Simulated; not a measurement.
# Spin susceptibility of lead from the electron gas: Pauli moment and exchange enhancement at 100 T

The spin susceptibility of the conduction electrons sets the Knight shift seen in nuclear magnetic resonance. In lead it cannot be read directly from a magnetometer: the metal as a whole is diamagnetic, because its heavy ion cores outweigh the spins. How well does the electron gas supply the missing number? The test is the moment that a field of 100 T, acting on the spins alone, induces in one cell of face-centred cubic lead.

| quantity | symbol | value | unit | origin |
| --- | --- | --- | --- | --- |
| conduction electrons per cell (Pb 4 per atom) | Z | 4 | – | electron count |
| cell volume | V | 30.32 | Å³ | from the cell |
| applied field | B | 100 | T | field of the reference calculation |
| formula units in the cell | n | 1 | – | from the cell |

Constants: a_B = 0.52918 Å; ħ^2/2m_0 = 3.81 eV Å²; μ_B = 5.7884×10⁻⁵ eV/T; N_A = 6.0221×10²³ 1/mol; e = 1.6022×10⁻¹⁹ C; k_B = 1.3806×10⁻²³ J/K.

## A student's solution (contains a mistake)

I treat the four conduction electrons of each atom as free. The Fermi wave vector is

k_F = (3π²Z/V)^(1/3) = (3π² × 4/30.32 Å³)^(1/3) = 1.575 Å⁻¹

and the density parameter, the radius of the sphere holding one electron in units of a_B, is

r_s = (3V/4πZ)^(1/3)/a_B = (3 × 30.32/50.27)^(1/3)/0.52918 = 2.30

The Fermi energy is

E_F = (ħ²/2m₀) k_F² = 3.81 eV Å² × (1.575 Å⁻¹)² = 9.451 eV

The field shifts each spin separately, so I take the density of states of one spin:

N = 3Z/4E_F = 3 × 4/(4 × 9.451 eV) = 0.3174 states/eV

Pauli's formula then gives the moment, in Bohr magnetons:

M₀ = μ_B N B = 5.7884×10⁻⁵ eV/T × 0.3174 eV⁻¹ × 100 T = 0.00184 μ_B

## Tutor's comment: count the electrons

The values of k_F, r_s and E_F are right. The density of states is not the one that Pauli's formula asks for, and a count of electrons shows it. For free electrons N(E) grows as √E, so filling the band up to E_F gives

∫₀^E_F N(E) dE = (2/3) N E_F

With your N this comes to 2 electrons per cell, and lead has 4. The correct condition is Z = (2/3) N E_F, with both spins counted.

You are right that each spin shifts separately, but both shifts contribute. One spin population gains ½Nμ_B B electrons and the other loses as many. The difference is Nμ_B B, where N belongs to both spins together.

## The energy of a polarised gas

The same factor follows from the energy, which also brings in exchange. Let ζ be the excess of one spin over the other, divided by the number of electrons. We assume a uniform positive background in place of the ions, zero temperature, and an interaction treated by exchange alone. For small ζ the energy per electron is then

kinetic: (3/5)E_F [1 + (5/9)ζ²]

exchange: −(3e²k_F/16π²ε₀) [1 + (2/9)ζ²]

field: −μ_B B ζ

The kinetic cost of polarisation is (E_F/3)ζ². Exchange gives back a fraction 1/(πk_F a_B) of it. The minimum of the total lies at

ζ = (3μ_B B/2E_F) / [1 − 1/(πk_F a_B)]

Without exchange, the moment per cell Zζ is (3Z/2E_F)μ_B B, which is Pauli's result with the full density of states. Exchange multiplies it by

S_x = χ/χ₀ = 1/[1 − 1/(πk_F a_B)] = 1/(1 − αr_s/π), α = (4/9π)^(1/3)

The expansion in ζ is safe here: μ_B B is about 0.006 eV, far below E_F.

## The moments reworked

The density of states for both spins is

N = 3Z/2E_F = 3 × 4/(2 × 9.451 eV) = 0.6349 states/eV

and the Pauli moment becomes

M₀ = μ_B N B = 5.7884×10⁻⁵ eV/T × 0.6349 eV⁻¹ × 100 T = 0.00368 μ_B

For the exchange factor, πk_F a_B = π × 1.575 × 0.52918 = 2.618, so

S_x = 1/(1 − 1/2.618) = 1.62

M_x = S_x M₀ = 1.62 × 0.00368 μ_B = 0.00596 μ_B

The same N fixes the electronic heat capacity. Dividing by e turns states per eV into states per joule, and the factor 10³ turns joules into millijoules:

γ₀ = (π²/3) k_B² N N_A × 10³/(n e)

γ₀ = (π²/3) × (1.3806×10⁻²³)² × 0.6349 × 6.0221×10²³ × 10³/(1 × 1.6022×10⁻¹⁹) = 1.50 mJ/(mol K²)

In lead a measured heat capacity is a poor check on N, however. Strong coupling to the lattice vibrations raises the measured coefficient well above the band value, while it leaves the spin susceptibility nearly untouched.

## Exchange against correlation and the lattice

| quantity | estimate | reference | unit | estimate less reference |
| --- | --- | --- | --- | --- |
| induced moment per cell, Pauli | 0.00368 | 0.00375 (a) | μB | −7.0×10⁻⁵ (−1.9 %) |
| induced moment per cell, exchange-enhanced | 0.00596 | 0.00375 (a) | μB | +0.00221 (+59 %) |

(a) Full calculation: unnamed code, PBE, k mesh 22×22×22, self-consistent run in a uniform Zeeman field, smearing 0.1 eV.

The reference is a computed moment, from density-functional theory with the PBE functional and the field acting on the spins only. The bare Pauli value agrees with it. The difference of 1.9 % has no meaning of its own: between neighbouring points of the k mesh a free electron at the Fermi surface can change its energy by about 1 eV, ten times the smearing, so a scatter of several per cent in the reference is to be expected.

The agreement is nevertheless a cancellation. The Pauli formula leaves out every interaction between the electrons, and some enhancement must be present. Putting in exchange alone makes the result 59 % too high, far outside any such scatter.

Part of that excess is due to correlation, which the functional includes. It keeps electrons of opposite spin apart and so removes some of the advantage of aligning them. In an electron gas of this density it lowers the enhancement from 1.62 to roughly 1.3, which accounts for about half of the excess.

The rest points to the lattice. To bring the moment down to the reference, the density of states should lie below the free-electron value by a fifth or a little less, since a smaller N also weakens the enhancement. The full calculation bears this out: the entropy of its electrons corresponds to a density of states about a fifth below the free-electron one. That fits what is known of lead: gaps at the zone boundaries cut up the four-electron Fermi sphere, and the small pockets which that sphere would leave in the fourth zone are absent.

For lead, then, the electron gas gives the right size of the spin susceptibility, and with correlation included it would be some 30 % too high. For the exchange-enhanced moment, closeness to the reference would even have favoured your mistake: half of a value that is 59 % too high lies nearer to the reference than the value itself. The reference has a limit of its own, because it omits spin–orbit coupling. In so heavy a metal this coupling mixes the two spins and reshapes the p bands at the Fermi level, so the spin response of real lead may differ noticeably from all the moments compared here.

Wall times in the study that this comes from, which may hold more runs than are used here (PBE, spin-polarised, Pb, 1 atom, k-mesh 22×22×22, cutoff 420 eV), all on 2 threads of Arm Neoverse N1, shared host:

| run | wall time |
| --- | --- |
| SCF, fields at the nuclei and DOS | 23 s |
| SCF and fields at the nuclei | 40 s |

[Starting structures of one or more of these runs were taken from the Crystallography Open Database.]
